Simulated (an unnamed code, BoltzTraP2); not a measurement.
# HgI (Moschelite): deformation potentials from strained cells

Wanted: volume and shear deformation potentials of HgI (Moschelite), with elastic constants from the same runs. The cell was relaxed beforehand at this level; its volume lies 10.6 % under that of the starting entry.

Program: the unnamed code. Level of theory: DFT PBEsol+D3(BJ), scalar-relativistic, plane waves, PAW. Results are calculated unless marked as measured.

Report form: the programs' logs are mostly left out.

The database entry behind the starting cell is an old determination (1927), so it need not match the best structure at ambient conditions.

### 1. Starting point

Symmetry: I4/mmm, No. 139, tetragonal system. The conventional cell has a = 4.651 Å, b = 4.651 Å, c = 11.628 Å, α = 90.00°, β = 90.00°, γ = 90.00°. Hg has 1 Hg at 2.61 Å and 5 I at 2.78 to 3.32 Å nearest. Nearest to I lie 5 Hg at 2.78 to 3.32 Å. Farther neighbours and most contacts between anions are not listed.

### 2. Tight relaxation

The runs that follow take small differences, which need a base closer to rest than an ordinary relaxation gives.

Contents of input.yaml:

```yaml
crystal:
  lattice:
    - [-2.3257302178, 2.3257302178, 5.8139342208]
    - [2.3257302178, -2.3257302178, 5.8139342208]
    - [2.3257302178, 2.3257302178, -5.8139342208]
  atoms:
    - { symbol: Hg, position: [0.112298805, 0.112298805, 0.0] }
    - { symbol: Hg, position: [0.887701195, 0.887701195, 0.0] }
    - { symbol: I, position: [0.3511062739, 0.3511062739, 0.0] }
    - { symbol: I, position: [0.6488937261, 0.6488937261, 0.0] }
kpoints:
  mp_grid: { grid: [8, 8, 8] }
hamiltonian:
  xc: pbesol
  dispersion: d3bj
scf:
  occupations: { method: fixed }
output:
  forces: true
  stress: true
  eigenvalues: true
  write_density: true
  write_potential: true
  elf: true
  volumetric_format: npy
relax:
  adjacent_minimum: "off"
  f_tol: 0.001
  max_steps: 60
  cell: { stress_tol: 0.01 }
```

On the command line:

```bash
dft run input.yaml --threads 2 --pin off --max-ram 5120MiB --backend cpu --events-out ev --progress --plain --runs-dir out
```

The job ended after 42 s (2 threads of Intel Xeon Platinum 8375C at 2.90GHz (Ice Lake), shared host; peak memory 0.67 GiB).

Little changed from the start: no atom moved by 0.005 Å and no cell edge by 0.1 %.

This step gave:

```
free energy                         : -42202.9053 eV
pressure                            : 1.03e-4 GPa
energy per atom                     : -10550.7263 eV
volume per atom                     : 31.48 Å³
VBM k                               : 0.125, -0.25, 0.25
CBM k                               : 0.25, 0.25, 0.25
gap on the ground-state mesh        : 0.8582 eV
direct gap on the ground-state mesh : 1.797 eV
```

### 3. Curvature at the band edges

The curvature is taken from levels at small steps around each extremum, in 13 directions and at two step lengths.

Contents of input.yaml:

```yaml
crystal:
  lattice:
    - [-2.3271141066, 2.3271141066, 5.8121221004]
    - [2.3271141066, -2.3271141066, 5.8121221004]
    - [2.3271141066, 2.3271141066, -5.8121221004]
  atoms:
    - { symbol: Hg, position: [0.112310926, 0.112310926, 0.0] }
    - { symbol: Hg, position: [0.887689074, 0.887689074, 0.0] }
    - { symbol: I, position: [0.3510657742, 0.3510657742, 0.0] }
    - { symbol: I, position: [0.6489342258, 0.6489342258, 0.0] }
kpoints:
  mp_grid: { grid: [8, 8, 8] }
hamiltonian:
  xc: pbesol
  dispersion: d3bj
scf:
  occupations: { method: gaussian, width: 0.01 }
  n_extra_bands: 10
output:
  eigenvalues: true
  eigenstates:
    kpoints:
      - [0.316081553, 0.316081553, -0.316081553]
      - [0.313118579, 0.319044526, -0.313118579]
      - [0.319044526, 0.313118579, -0.313118579]
      - [0.323481776, 0.323481776, -0.323481776]
      - [0.316081553, 0.316081553, -0.311891275]
      - [0.311891275, 0.32027183, -0.316081553]
      - [0.319219162, 0.32340944, -0.319219162]
      - [0.308753665, 0.312943943, -0.308753665]
      [... 204 more points cut here ...]
checkpoint:
  read: start.run
  write: ck
  compress: false
  write_wavefunctions: false
  write_every: 100000
```

Wall time 26 s (2 threads); peak memory 0.86 GiB; 50 s of CPU time.

Numbers from this step:

- gap: 0.7654 eV
- least direct gap at the extrema: 1.634 eV

Principal masses from central differences at 0.008 and 0.03 1/Å; none where several bands meet, where no mass tensor could be fitted or where the gap at the point is too small for a parabola. Band extrema:

```
      band       point      k1       k2       k3  valleys in the zone  degeneracy  E - E_VBM (eV)  direct gap there (eV)  m1 (m_e)  m2 (m_e)  m3 (m_e)  DOS mass of one valley (m_e)  conductivity mass (m_e)  non-parabolicity (1/eV)
conduction    Γ-M 0.63  0.3161   0.3161  -0.3161                    2           1          0.7654                  1.634    0.0618     0.486     0.486                         0.244                    0.148                     0.38
conduction           P    0.25     0.25     0.25                    2           1          0.8299                  1.821     0.064      1.01      1.01                         0.403                    0.171                     0.53
   valence  Γ-S_0 0.70  0.2019  -0.2019   0.2019                    4           1               0                  2.357     0.199     0.284      2.24                         0.502                    0.334                        -
   valence           N       0     -0.5        0                    4           1         -0.0986                  2.061         -         -         -                             -                        -                        -
```

The refined gap is 0.765 eV, 93 meV under the value on the ground-state mesh, which misses an extremum. Spin–orbit coupling is left out, and with these heavy atoms it can move the edges and change the masses.

### 4. Strained cell: uniform, +0.5 %

Uniform scaling of the cell gives the volume potentials and the stiffness against it.

The cell differs from the one that the last finished run ended in (a 6.679 → 6.713 Å, b 6.679 → 6.713 Å, c 6.679 → 6.713 Å).

Contents of input.yaml:

```yaml
crystal:
  lattice:
    - [-2.3387496771, 2.3387496771, 5.8411827109]
    - [2.3387496771, -2.3387496771, 5.8411827109]
    - [2.3387496771, 2.3387496771, -5.8411827109]
  atoms:
    - { symbol: Hg, position: [0.112310926, 0.112310926, 0.0] }
    - { symbol: Hg, position: [0.887689074, 0.887689074, 0.0] }
    - { symbol: I, position: [0.3510657742, 0.3510657742, 0.0] }
    - { symbol: I, position: [0.6489342258, 0.6489342258, 0.0] }
kpoints:
  mp_grid: { grid: [6, 6, 6] }
hamiltonian:
  xc: pbesol
  dispersion: d3bj
scf:
  occupations: { method: gaussian, width: 0.01 }
  n_extra_bands: 7
output:
  forces: true
  stress: true
  eigenvalues: true
  eigenstates:
    kpoints:
      - [-0.316081553, -0.316081553, 0.316081553]
      - [0.25, 0.25, 0.25]
      - [-0.201867582, 0.201867582, -0.201867582]
      - [-0.201867582, 0.201867582, 0.201867582]
  write_potential: true
  volumetric_format: npy
relax:
  adjacent_minimum: "off"
  f_tol: 0.002
  max_steps: 30
```

Run time: 12 s. Hardware: 2 threads; peak memory 0.56 GiB.

Step by step:

```
step  energy less that of the first step (eV)  largest force component (eV/Å)
   1                                   0.0000                          0.0564
   2                                  -0.0005                          0.0224
   3                                  -0.0007                          0.0004
```

Forces are held to the 16 operations that the run works with; a distortion that breaks them can't arise in this run.

The atoms that moved most (Å):

```
atom     dx     dy      dz  length
  I4  0.000  0.000   0.011   0.011
  I3  0.000  0.000  -0.011   0.011
```

Final coordinates:

```xyz
4
Lattice="-2.3387 2.3387 5.8412 2.3387 -2.3387 5.8412 2.3387 2.3387 -5.8412" Properties=species:S:1:pos:R:3 pbc="T T T"
Hg    0.0000    0.0000    1.3085
Hg    0.0000    0.0000   10.3738
I     0.0000    0.0000    4.0907
I     0.0000    0.0000    7.5916
```

From the run's Fermi level; bands 1 to 37 are filled. Levels at the listed points:

```
     k1       k2       k3  band 35 (eV)  band 36 (eV)  band 37 (eV)  band 38 (eV)  band 39 (eV)  band 40 (eV)
-0.3161  -0.3161   0.3161         -1.51         -1.51        -1.205        0.4481         4.542         4.987
   0.25     0.25     0.25        -2.324        -2.324        -1.328        0.5123         4.495         4.495
-0.2019   0.2019  -0.2019        -1.532       -0.9833       -0.3625         2.055         2.347         3.208
-0.2019   0.2019   0.2019        -1.532       -0.9833       -0.3625         2.055         2.347         3.208
```

The pressure is -0.49 GPa.

### 5. Strained cell: uniform, -0.5 %

The same strain reversed: the difference of the two runs gives the linear term.

The cell differs from the one that the last finished run ended in (a 6.713 → 6.646 Å, b 6.713 → 6.646 Å, c 6.713 → 6.646 Å).

input.yaml: that of step 4 with these lines changed.

```diff
@@ -2,5 +2,5 @@
   lattice:
-    - [-2.3387496771, 2.3387496771, 5.8411827109]
-    - [2.3387496771, -2.3387496771, 5.8411827109]
-    - [2.3387496771, 2.3387496771, -5.8411827109]
+    - [-2.3154785361, 2.3154785361, 5.7830614899]
+    - [2.3154785361, -2.3154785361, 5.7830614899]
+    - [2.3154785361, 2.3154785361, -5.7830614899]
   atoms:
```

The job ended after 13 s (2 threads; peak memory 0.56 GiB).

Relaxation path:

```
step  energy less that of the first step (eV)  largest force component (eV/Å)
   1                                   0.0000                          0.0560
   2                                  -0.0003                          0.0343
   3                                  -0.0006                          0.0006
   4                                  -0.0006                          0.0006
```

The run keeps the 16 symmetry operations that it works with, so distortions that break them were not tested.

Final coordinates:

```xyz
4
Lattice="-2.3155 2.3155 5.7831 2.3155 -2.3155 5.7831 2.3155 2.3155 -5.7831" Properties=species:S:1:pos:R:3 pbc="T T T"
Hg    0.0000    0.0000    1.3023
Hg    0.0000    0.0000   10.2638
I     0.0000    0.0000    4.0698
I     0.0000    0.0000    7.4963
```

From the run's Fermi level; bands 1 to 37 are filled. Levels at the listed points:

```
     k1       k2       k3  band 35 (eV)  band 36 (eV)  band 37 (eV)  band 38 (eV)  band 39 (eV)  band 40 (eV)
-0.3161  -0.3161   0.3161        -1.607        -1.607        -1.221        0.3993         4.457         5.048
   0.25     0.25     0.25        -2.479        -2.479        -1.343        0.4637         4.556         4.556
-0.2019   0.2019  -0.2019        -1.601       -0.9759       -0.3255          1.97         2.408         3.132
-0.2019   0.2019   0.2019        -1.601       -0.9759       -0.3255          1.97         2.408         3.132
```

The pressure is 0.55 GPa.

From the first step to the last the energy fell by 0.001 eV, and the largest move was 0.009 Å (I3 and 1 other atom alike).

### 6. Strained cell: along x, +0.5 %

A stretch along x gives the potentials and stresses for that axis.

The cell differs from the one that the last finished run ended in (a 6.646 → 6.683 Å, b 6.646 → 6.683 Å, c 6.646 → 6.683 Å).

input.yaml: that of step 5 with these lines changed.

```diff
@@ -2,5 +2,5 @@
   lattice:
-    - [-2.3154785361, 2.3154785361, 5.7830614899]
-    - [2.3154785361, -2.3154785361, 5.7830614899]
-    - [2.3154785361, 2.3154785361, -5.7830614899]
+    - [-2.3387496771, 2.3271141066, 5.8121221004]
+    - [2.3387496771, -2.3271141066, 5.8121221004]
+    - [2.3387496771, 2.3271141066, -5.8121221004]
   atoms:
```

It took 13 s on 2 threads; peak memory 0.61 GiB.

Hardly anything moved in the relaxation; the energy changed by under 0.2 meV an atom.

From the run's Fermi level; bands 1 to 37 are filled. Levels at the listed points:

```
     k1       k2       k3  band 35 (eV)  band 36 (eV)  band 37 (eV)  band 38 (eV)  band 39 (eV)  band 40 (eV)
-0.3161  -0.3161   0.3161        -1.558        -1.538        -1.211        0.4331         4.504         5.031
   0.25     0.25     0.25        -2.378        -2.375        -1.331        0.4997         4.504         4.518
-0.2019   0.2019  -0.2019        -1.574        -0.992       -0.3735         2.001         2.377         3.148
-0.2019   0.2019   0.2019        -1.565       -0.9811        -0.356         2.027         2.381         3.189
```

### 7. Strained cell: along x, -0.5 %

The opposite sign, so that central differences cancel the even orders.

The cell differs from the one that the last finished run ended in (α 139.0 → 139.4°, γ 59.2 → 58.9°; other edges change by under 0.2 %).

input.yaml: that of step 6 with these lines changed.

```diff
@@ -2,5 +2,5 @@
   lattice:
-    - [-2.3387496771, 2.3271141066, 5.8121221004]
-    - [2.3387496771, -2.3271141066, 5.8121221004]
-    - [2.3387496771, 2.3271141066, -5.8121221004]
+    - [-2.3154785361, 2.3271141066, 5.8121221004]
+    - [2.3154785361, -2.3271141066, 5.8121221004]
+    - [2.3154785361, 2.3271141066, -5.8121221004]
   atoms:
```

Run time: 14 s. Hardware: 2 threads; peak memory 0.61 GiB; 28 s of CPU time.

No atom moved by 0.005 Å in the relaxation.

From the run's Fermi level; bands 1 to 37 are filled. Levels at the listed points:

```
     k1       k2       k3  band 35 (eV)  band 36 (eV)  band 37 (eV)  band 38 (eV)  band 39 (eV)  band 40 (eV)
-0.3161  -0.3161   0.3161        -1.587        -1.567        -1.223         0.404         4.488         4.994
   0.25     0.25     0.25        -2.435        -2.432        -1.347        0.4666         4.526          4.54
-0.2019   0.2019  -0.2019        -1.566       -0.9756       -0.3228         2.017          2.37         3.186
-0.2019   0.2019   0.2019        -1.576       -0.9867       -0.3407          1.99         2.366         3.144
```

### 8. Strained cell: along z, +0.5 %

A stretch along z gives the potentials and stresses for that axis.

The cell differs from the one that the last finished run ended in (a 6.675 → 6.705 Å, b 6.675 → 6.705 Å, c 6.675 → 6.705 Å).

input.yaml: that of step 7 with these lines changed.

```diff
@@ -2,5 +2,5 @@
   lattice:
-    - [-2.3154785361, 2.3271141066, 5.8121221004]
-    - [2.3154785361, -2.3271141066, 5.8121221004]
-    - [2.3154785361, 2.3271141066, -5.8121221004]
+    - [-2.3271141066, 2.3271141066, 5.8411827109]
+    - [2.3271141066, -2.3271141066, 5.8411827109]
+    - [2.3271141066, 2.3271141066, -5.8411827109]
   atoms:
```

The job ended after 12 s (2 threads; peak memory 0.57 GiB; 23 s of CPU time).

From the run's Fermi level; bands 1 to 37 are filled. Levels at the listed points:

```
     k1       k2       k3  band 35 (eV)  band 36 (eV)  band 37 (eV)  band 38 (eV)  band 39 (eV)  band 40 (eV)
-0.3161  -0.3161   0.3161        -1.538        -1.538        -1.216        0.4195         4.526          4.95
   0.25     0.25     0.25         -2.38         -2.38        -1.343        0.4794         4.518         4.518
-0.2019   0.2019  -0.2019        -1.534       -0.9778       -0.3299         2.044         2.337         3.205
-0.2019   0.2019   0.2019        -1.534       -0.9778       -0.3299         2.044         2.337         3.205
```

(Part 1 of 2 ends here.)

[Launcher and loader lines and one remark on files are left out of these logs.]

[Logs are printed without paths, hosts, clocks, repeated set-up lines and the standing remarks that a program may print on its own settings, such as how far it seeks lower states.]

[Hosts, paths, dates, database ids (printed as entryN), source tags and the programs' standing remarks are cut or masked in the printed files.]
